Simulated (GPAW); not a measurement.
**Cost against accuracy in the optics of BaTiO3**

Aim: to see which settings the spectrum of BaTiO3 depends on, and what each costs.

Calculated with GPAW 26.7.0; DFT, PBE, plane-wave PAW (GPAW data sets), scalar-relativistic, RPA, optical limit.

## Step 1: The structure

Symmetry: Pm-3m, No. 221, cubic system. The conventional cell has a = 4.006 Å, b = 4.006 Å, c = 4.006 Å, α = 90.00°, β = 90.00°, γ = 90.00°. Nearest to Ba lie 12 O at 2.83 Å. Nearest to Ti lie 6 O at 2.00 Å. Nearest to O lie 2 Ti at 2.00 Å and 4 Ba at 2.83 Å. Farther neighbours and most contacts between anions are not listed.

## Step 2: Ground state

First the ground state: is it a metal or has it a gap?

This step: DFT, PBE, plane-wave PAW (GPAW data sets), scalar-relativistic, ground state (GPAW 26.7.0).

gs.py reads:

```python
from ase import Atoms
from ase.dft.bandgap import bandgap
from gpaw import GPAW, PW, FermiDirac

atoms = Atoms(['Ba', 'Ti', 'O', 'O', 'O'],
              cell=[[4.006000000000, 0.000000000000, 0.000000000000],
                    [0.000000000000, 4.006000000000, 0.000000000000],
                    [0.000000000000, 0.000000000000, 4.006000000000]],
              scaled_positions=[[0.500000000000, 0.500000000000, 0.500000000000],
                                [0.000000000000, 0.000000000000, 0.000000000000],
                                [0.000000000000, 0.000000000000, 0.500000000000],
                                [0.000000000000, 0.500000000000, 0.000000000000],
                                [0.500000000000, 0.000000000000, 0.000000000000]],
              pbc=[True, True, True])
atoms.calc = GPAW(mode=PW(500), xc='PBE', kpts={'size': (6, 6, 6), 'gamma': True},
                  occupations=FermiDirac(0.05), maxiter=150, txt='gs.txt')
print('energy (eV)', atoms.get_potential_energy())
print('Fermi level (eV)', atoms.calc.get_fermi_level())
print('valence electrons', atoms.calc.get_number_of_electrons())
print('gap (eV)', bandgap(atoms.calc, output=None)[0])
print('direct gap (eV)', bandgap(atoms.calc, direct=True, output=None)[0])
atoms.calc.write('gs.gpw')
```

Launch:

```console
OMP_NUM_THREADS=1 python gs.py
```

Numbers of over 12 decimals in the logs are rounded to 6 here.

Log:

```text
__  _  _
 | _ |_)|_||  |
 |__||  | ||/\| - 26.7.0

Versions:
  Python: 3.12.14
  ASE:    3.29.0
  Numpy:  2.5.5
  Scipy:  1.18.1
  Libxc:  7.0.0

Input parameters:
  mode=PW(ecut=500.0),
  kpts=MonkhorstPack(size=(6, 6, 6), gamma=True),
  maxiter=150,
  occupations=Occupations(name='fermi-dirac', width=0.05, fixmagmom=False),
  xc=XC(name='PBE')

Diagonalizing LCAO Hamiltonian
Converting LCAO to pw mode
   .---------.
[...]
|         26 |        12.744 |     0.000 |
|         27 |        15.030 |     0.000 |

Gap: 1.781 eV
Transition (v -> c):
  (s=0, k=19, n=19, [0.50, 0.50, 0.50]) -> (s=0, k=0, n=20, [0.00, 0.00, 0.00])
Direct/indirect transitions are different
Direct gap: 1.916 eV
Transition at: (s=0, k=0, n=19, [0.00, 0.00, 0.00])

--- standard output ---
energy (eV) -38.190924
Fermi level (eV) 8.553735
valence electrons 40.0
gap (eV) 1.781388
direct gap (eV) 1.916472
[key lines of the parts left out:]
Converged in 10 steps
Free energy:     -38.190924
dipole moment: (-35.460440, -35.460440, -35.460440)  # |e|*Ang
```

It took 17 s on 1 thread of Arm Neoverse V2, shared host; peak memory 0.16 GiB.

Read-outs, printed or worked out from the files:

| Item | Value |
| --- | --- |
| energy | -38.19 eV |
| Fermi energy | 8.554 eV |
| gap on the k-mesh | 1.781 eV |
| direct gap on the mesh | 1.916 eV |
| electrons | 40 |

There is a gap, 1.78 eV on this mesh (points off the mesh can give less), so no carriers' term is needed.

## Step 3: Bands for the response

At the fixed density, many empty bands are solved on the mesh of the response, since the spectrum sums over them.

This step: DFT, PBE, plane-wave PAW (GPAW data sets), scalar-relativistic, bands at fixed density (GPAW 26.7.0).

nscf.py reads:

```python
from ase.dft.bandgap import bandgap
from gpaw import GPAW, FermiDirac

calc = GPAW('gs.gpw').fixed_density(kpts={'size': (7, 7, 7), 'gamma': True}, nbands=57, convergence={'bands': 51},
                                    occupations=FermiDirac(0.001), txt='nscf.txt')
print('gap (eV)', bandgap(calc, output=None)[0])
print('direct gap (eV)', bandgap(calc, direct=True, output=None)[0])
print('top band over the Fermi level (eV)', min(calc.get_eigenvalues(kpt=k)[50] for k in range(len(calc.get_ibz_k_points()))) - calc.get_fermi_level())
calc.write('full.gpw', mode='all')
```

Launch:

```console
OMP_NUM_THREADS=1 python nscf.py
```

Log:

```text
Diagonalizing LCAO Hamiltonian
Converting LCAO to pw mode
convergence criteria:
- Maximum integral of absolute [eigenst]ate change: 4e-08 eV^2 / valence electron
maximum number of iterations: 150

SCF iterations
|iter     |      energy | eigst |  dens |
|iter:   1||             | +3.24 |       |
|iter:   2||             | +2.07 |       |
|iter:   3||             | +0.92 |       |
[...]
|iter:  10||             | -5.89 |       |
|iter:  11||             | -6.67 |       |
|iter:  12||             | -7.42c|       |
SCF steps: 12
  __  _  _
 | _ |_)|_||  |
 |__||  | ||/\| - 26.7.0

Versions:
  Python: 3.12.14
  ASE:    3.29.0
  Numpy:  2.5.5
  Scipy:  1.18.1
  Libxc:  7.0.0

Input parameters:
  mode=PW(ecut=500.0),
  convergence={'bands': 51},
  gpts=array([21, 21, 21]),
  kpts=MonkhorstPack(size=(7, 7, 7), gamma=True),
  maxiter=150,
  nbands=57,
  occupations=Occupations(name='fermi-dirac', width=0.001, fixmagmom=False),
  parallel={},
  xc=XC(name='PBE')

--- standard output ---
gap (eV) 1.840568
direct gap (eV) 1.916472
top band over the Fermi level (eV) 27.704123
```

Wall time 36 s (1 thread); peak memory 0.2 GiB.

Read-outs, printed or worked out from the files:

* gap on the k-mesh: 1.841 eV

## Step 4: Dielectric function, RPA

Transitions between filled and empty bands, summed over the zone, give the optical response, so mesh, band count and broadening shape it.

The induced potential is part of this response.

This step: DFT, PBE, plane-wave PAW (GPAW data sets), scalar-relativistic, RPA, optical limit (GPAW 26.7.0).

df.py reads:

```python
from gpaw.response.df import DielectricFunction

df = DielectricFunction('full.gpw', frequencies={'type': 'nonlinear', 'domega0': 0.03, 'omega2': 8},
                        ecut=50,
                        eta=0.15,
                        nbands=51,
                        txt='df.txt')
for direction in ['x']:
    df.get_dielectric_function(xc='RPA', direction=direction, filename=f'df_{direction}.csv')
```

Launch:

```console
OMP_NUM_THREADS=1 python df.py
```

Log:

```text
Using integrator: PointIntegrator
NonLinearFrequencyDescriptor(from 0.000 to 88.070 eV, 529 points)
Nonperiodic BCs:  [False False False]
Using integrator: PointIntegrator
NonLinearFrequencyDescriptor(from 0.000 to 88.070 eV, 529 points)
Nonperiodic BCs:  [False False False]

Calculating chi0 body with:
    Ground state adapter containing:
    Number of spins: 1
    Number of kpoints: 343
    Number of irreducible kpoints: 20
    Number of completely occupied states: 20
    Number of partially occupied states: 20

    Linear response parametrization:
    q_c: [0.0, 0.0, 0.0]
[...]
Calculating chi0 optical extensions with:
    Ground state adapter containing:
    Number of spins: 1
    Number of kpoints: 343
    Number of irreducible kpoints: 20
    Number of completely occupied states: 20
    Number of partially occupied states: 20

    Linear response parametrization:
    Number of frequency points: 529
    Planewave cutoff: 50.0
    Number of bands: 51
    Number of planewaves: 57
    Broadening (eta): 0.15
Integrating chi0 head and wings.

Symmetries of q_c:
    Direct symmetries (Uq -> q): 48
    Indirect symmetries (TUq -> q): 0
In total 48 allowed symmetries.

20 groups of equivalent kpoints. 94.169096% reduction.

Integral kind: spectral function wings
```

Run time: 8.6 s. Hardware: 1 thread; peak memory 0.35 GiB.

This step gave:

- electronic dielectric constant ε∞, mean over x, y and z (by symmetry where fewer were run): 6.115

Sum at mesh points, not converged in k; values under the direct gap are tails of Lorentzian lines. The Im ε, E ∥ x by photon energy; read off at these points:

photon energy (eV), Im ε, E ∥ x and a bar:
```
    0.000       0.00 
    0.250       0.02 
    0.500       0.04 
    0.750       0.06 
    1.000       0.09 
    1.250       0.13 #
    1.500       0.20 #
    1.750       0.38 ##
    2.000       0.86 ###
    2.250       1.06 ####
    2.500       1.67 #######
    2.750       2.36 #########
    3.000       3.22 #############
    3.250       4.51 ##################
    3.500       5.37 #####################
    3.750       5.14 ####################
    4.000       7.33 #############################
    4.068       7.63 ##############################
    4.250       6.96 ###########################
    4.500       5.98 ########################
    4.750       3.99 ################
    5.000       3.79 ###############
    5.250       3.48 ##############
    5.500       2.45 ##########
    5.750       2.74 ###########
    6.000       3.28 #############
    6.250       3.42 #############
    6.500       3.18 #############
    6.750       3.45 ##############
    7.000       4.69 ##################
    7.097       4.99 ####################
    7.250       4.41 #################
    7.500       4.10 ################
    7.750       3.80 ###############
    7.966       4.70 ##################
    8.000       4.63 ##################
    8.250       3.95 ################
    8.500       4.22 #################
    8.641       4.72 ###################
    8.750       4.59 ##################
    9.000       3.94 ###############
    9.250       4.21 #################
    9.500       3.89 ###############
    9.750       3.53 ##############
   10.000       3.72 ###############
   10.250       3.92 ###############
   10.500       3.46 ##############
   10.750       2.84 ###########
   11.000       2.63 ##########
   11.250       2.46 ##########
   11.500       2.22 #########
   11.750       2.10 ########
   12.000       1.85 #######
   12.250       1.44 ######
   12.500       1.29 #####
   12.750       1.19 #####
   13.000       0.91 ####
   13.250       0.94 ####
   13.500       0.68 ###
   13.750       0.61 ##
```

## Step 5: Scissors of 0.4 eV

A scissors shift moves all empty bands up rigidly, as a cheap stand-in for the quasiparticle correction.

df.py: that of step 4 with these lines changed.

```diff
@@ -6,2 +6,3 @@
                         nbands=51,
+                        eshift=0.4,
                         txt='df.txt')
```

Launch:

```console
OMP_NUM_THREADS=1 python df.py
```

Log:

```text
Using integrator: PointIntegrator
NonLinearFrequencyDescriptor(from 0.000 to 88.070 eV, 529 points)
Nonperiodic BCs:  [False False False]
Using integrator: PointIntegrator
NonLinearFrequencyDescriptor(from 0.000 to 88.070 eV, 529 points)
Nonperiodic BCs:  [False False False]

Calculating chi0 body with:
    Ground state adapter containing:
    Number of spins: 1
    Number of kpoints: 343
    Number of irreducible kpoints: 20
    Number of completely occupied states: 20
    Number of partially occupied states: 20

    Linear response parametrization:
    q_c: [0.0, 0.0, 0.0]
[...]
Calculating chi0 optical extensions with:
    Ground state adapter containing:
    Number of spins: 1
    Number of kpoints: 343
    Number of irreducible kpoints: 20
    Number of completely occupied states: 20
    Number of partially occupied states: 20

    Linear response parametrization:
    Number of frequency points: 529
    Planewave cutoff: 50.0
    Number of bands: 51
    Number of planewaves: 57
    Broadening (eta): 0.15
Integrating chi0 head and wings.

Symmetries of q_c:
    Direct symmetries (Uq -> q): 48
    Indirect symmetries (TUq -> q): 0
In total 48 allowed symmetries.

20 groups of equivalent kpoints. 94.169096% reduction.

Integral kind: spectral function wings
```

The job ended after 8.4 s (1 thread; peak memory 0.35 GiB).

Numbers from this step:

- electronic dielectric constant ε∞, mean over x, y and z (by symmetry where fewer were run): 5.767

The runs together. Im ε against photon energy; read off at these points:

| photon energy (eV) | base run | scissors of 0.4 eV |
| --- | --- | --- |
| 0.00 | 0 | 0 |
| 0.50 | 0.0375 | 0.0268 |
| 1.00 | 0.0886 | 0.0601 |
| 1.50 | 0.199 | 0.113 |
| 2.00 | 0.858 | 0.256 |
| 2.50 | 1.67 | 1.01 |
| 3.00 | 3.22 | 2.00 |
| 3.50 | 5.37 | 3.63 |
| 4.00 | 7.33 | 4.98 |
| 4.07 | 7.63 | 4.90 |
| 4.50 | 5.98 | 7.58 |
| 5.00 | 3.79 | 5.27 |
| 5.50 | 2.45 | 3.86 |
| 6.00 | 3.28 | 2.62 |
| 6.50 | 3.18 | 3.29 |
| 7.00 | 4.69 | 3.10 |
| 7.10 | 4.99 | 3.25 |
| 7.50 | 4.10 | 4.98 |
| 8.00 | 4.63 | 3.85 |
| 8.50 | 4.22 | 4.21 |
| 8.64 | 4.72 | 3.95 |
| 9.00 | 3.94 | 4.63 |
| 9.50 | 3.89 | 4.02 |
| 10.00 | 3.72 | 3.66 |
| 10.50 | 3.46 | 3.90 |
| 11.00 | 2.63 | 3.18 |
| 11.50 | 2.22 | 2.55 |
| 12.00 | 1.85 | 2.21 |
| 12.50 | 1.29 | 1.70 |
| 13.00 | 0.910 | 1.37 |
| 13.50 | 0.684 | 0.970 |

ε∞ goes from 6.11 to 5.77, at about the same cost with the bands' step included (this step alone took 8.4 s, against 8.6 s).

## Step 6: Scissors of 0.8 eV

The gap is opened by hand; the transitions move up and the static response falls.

df.py: that of step 5 with these lines changed.

```diff
@@ -6,3 +6,3 @@
                         nbands=51,
-                        eshift=0.4,
+                        eshift=0.8,
                         txt='df.txt')
```

Launch:

```console
OMP_NUM_THREADS=1 python df.py
```

Log:

```text
Using integrator: PointIntegrator
NonLinearFrequencyDescriptor(from 0.000 to 88.070 eV, 529 points)
Nonperiodic BCs:  [False False False]
Using integrator: PointIntegrator
NonLinearFrequencyDescriptor(from 0.000 to 88.070 eV, 529 points)
Nonperiodic BCs:  [False False False]

Calculating chi0 body with:
    Ground state adapter containing:
    Number of spins: 1
    Number of kpoints: 343
    Number of irreducible kpoints: 20
    Number of completely occupied states: 20
    Number of partially occupied states: 20

    Linear response parametrization:
    q_c: [0.0, 0.0, 0.0]
[...]
Calculating chi0 optical extensions with:
    Ground state adapter containing:
    Number of spins: 1
    Number of kpoints: 343
    Number of irreducible kpoints: 20
    Number of completely occupied states: 20
    Number of partially occupied states: 20

    Linear response parametrization:
    Number of frequency points: 529
    Planewave cutoff: 50.0
    Number of bands: 51
    Number of planewaves: 57
    Broadening (eta): 0.15
Integrating chi0 head and wings.

Symmetries of q_c:
    Direct symmetries (Uq -> q): 48
    Indirect symmetries (TUq -> q): 0
In total 48 allowed symmetries.

20 groups of equivalent kpoints. 94.169096% reduction.

Integral kind: spectral function wings
```

It took 8.6 s on 1 thread; peak memory 0.35 GiB.

Numbers from this step:

```
electronic dielectric constant ε∞, mean over x, y and z (by symmetry where fewer were run) : 5.474
```

The runs together. Im ε against photon energy; read off at these points:

| photon energy (eV) | base run | scissors of 0.8 eV |
| --- | --- | --- |
| 0.00 | 0 | 0 |
| 0.50 | 0.0375 | 0.0202 |
| 1.00 | 0.0886 | 0.0438 |
| 1.50 | 0.199 | 0.0770 |
| 2.00 | 0.858 | 0.137 |
| 2.50 | 1.67 | 0.339 |
| 3.00 | 3.22 | 1.02 |
| 3.50 | 5.37 | 2.22 |
| 4.00 | 7.33 | 4.19 |
| 4.07 | 7.63 | 4.68 |
| 4.50 | 5.98 | 4.98 |
| 4.89 | 3.47 | 7.62 |
| 5.00 | 3.79 | 7.16 |
| 5.50 | 2.45 | 4.42 |
| 6.00 | 3.28 | 3.71 |
| 6.50 | 3.18 | 2.78 |
| 7.00 | 4.69 | 3.36 |
| 7.10 | 4.99 | 3.47 |
| 7.50 | 4.10 | 3.26 |
| 7.91 | 4.51 | 4.97 |
| 8.00 | 4.63 | 4.62 |
| 8.50 | 4.22 | 3.76 |
| 8.64 | 4.72 | 4.10 |
| 9.00 | 3.94 | 3.96 |
| 9.50 | 3.89 | 4.70 |
| 10.00 | 3.72 | 4.20 |
| 10.50 | 3.46 | 3.54 |
| 11.00 | 2.63 | 3.96 |
| 11.50 | 2.22 | 2.93 |
| 12.00 | 1.85 | 2.51 |
| 12.50 | 1.29 | 2.14 |
| 13.00 | 0.910 | 1.54 |
| 13.50 | 0.684 | 1.29 |

ε∞ goes from 6.11 to 5.47, at about the same cost with the bands' step included (this step alone took 8.6 s, against 8.6 s).

## Step 7: Scissors of 1.2 eV

df.py: that of step 6 with these lines changed.

```diff
@@ -6,3 +6,3 @@
                         nbands=51,
-                        eshift=0.8,
+                        eshift=1.2,
                         txt='df.txt')
```

Launch:

```console
OMP_NUM_THREADS=1 python df.py
```

Log:

```text
Using integrator: PointIntegrator
NonLinearFrequencyDescriptor(from 0.000 to 88.070 eV, 529 points)
Nonperiodic BCs:  [False False False]
Using integrator: PointIntegrator
NonLinearFrequencyDescriptor(from 0.000 to 88.070 eV, 529 points)
Nonperiodic BCs:  [False False False]

Calculating chi0 body with:
    Ground state adapter containing:
    Number of spins: 1
    Number of kpoints: 343
    Number of irreducible kpoints: 20
    Number of completely occupied states: 20
    Number of partially occupied states: 20

    Linear response parametrization:
    q_c: [0.0, 0.0, 0.0]
[...]
Calculating chi0 optical extensions with:
    Ground state adapter containing:
    Number of spins: 1
    Number of kpoints: 343
    Number of irreducible kpoints: 20
    Number of completely occupied states: 20
    Number of partially occupied states: 20

    Linear response parametrization:
    Number of frequency points: 529
    Planewave cutoff: 50.0
    Number of bands: 51
    Number of planewaves: 57
    Broadening (eta): 0.15
Integrating chi0 head and wings.

Symmetries of q_c:
    Direct symmetries (Uq -> q): 48
    Indirect symmetries (TUq -> q): 0
In total 48 allowed symmetries.

20 groups of equivalent kpoints. 94.169096% reduction.

Integral kind: spectral function wings
```

Wall time 8.4 s (1 thread); peak memory 0.35 GiB.

Numbers from this step:

| Quantity | Value |
| --- | --- |
| electronic dielectric constant ε∞, mean over x, y and z (by symmetry where fewer were run) | 5.222 |

The runs together. The Im ε by photon energy; read off at these points:

| photon energy (eV) | base run | scissors of 1.2 eV |
| --- | --- | --- |
| 0.00 | 0 | 0 |
| 0.50 | 0.0375 | 0.0157 |
| 1.00 | 0.0886 | 0.0334 |
| 1.50 | 0.199 | 0.0565 |
| 2.00 | 0.858 | 0.0915 |
| 2.50 | 1.67 | 0.161 |
| 3.00 | 3.22 | 0.477 |
| 3.50 | 5.37 | 1.21 |
| 4.00 | 7.33 | 2.59 |
| 4.07 | 7.63 | 2.89 |
| 4.50 | 5.98 | 4.92 |
| 5.00 | 3.79 | 5.46 |
| 5.27 | 3.37 | 7.66 |
| 5.50 | 2.45 | 6.88 |
| 6.00 | 3.28 | 3.71 |
| 6.50 | 3.18 | 3.20 |
| 7.00 | 4.69 | 2.74 |
| 7.10 | 4.99 | 2.94 |
| 7.50 | 4.10 | 3.47 |
| 8.00 | 4.63 | 3.66 |
| 8.27 | 3.96 | 4.99 |
| 8.50 | 4.22 | 4.28 |
| 8.64 | 4.72 | 4.15 |
| 9.00 | 3.94 | 3.94 |
| 9.50 | 3.89 | 3.96 |
| 10.00 | 3.72 | 4.43 |
| 10.50 | 3.46 | 4.19 |
| 11.00 | 2.63 | 3.56 |
| 11.50 | 2.22 | 3.83 |
| 12.00 | 1.85 | 2.80 |
| 12.50 | 1.29 | 2.37 |
| 13.00 | 0.910 | 2.08 |
| 13.50 | 0.684 | 1.36 |

ε∞ goes from 6.11 to 5.22, at about the same cost with the bands' step included (this step alone took 8.4 s, against 8.6 s).

(Part 1 of 2 ends here.)

[Machine, clock and banner lines and Python warnings are left out of the logs.]

[Logs are printed without paths, hosts, clocks, repeated set-up lines and the standing remarks that a program may print on its own settings, such as how far it seeks lower states.]

[Hosts, paths, dates, database ids (printed as entryN), source tags and the programs' standing remarks are cut or masked in the printed files.]
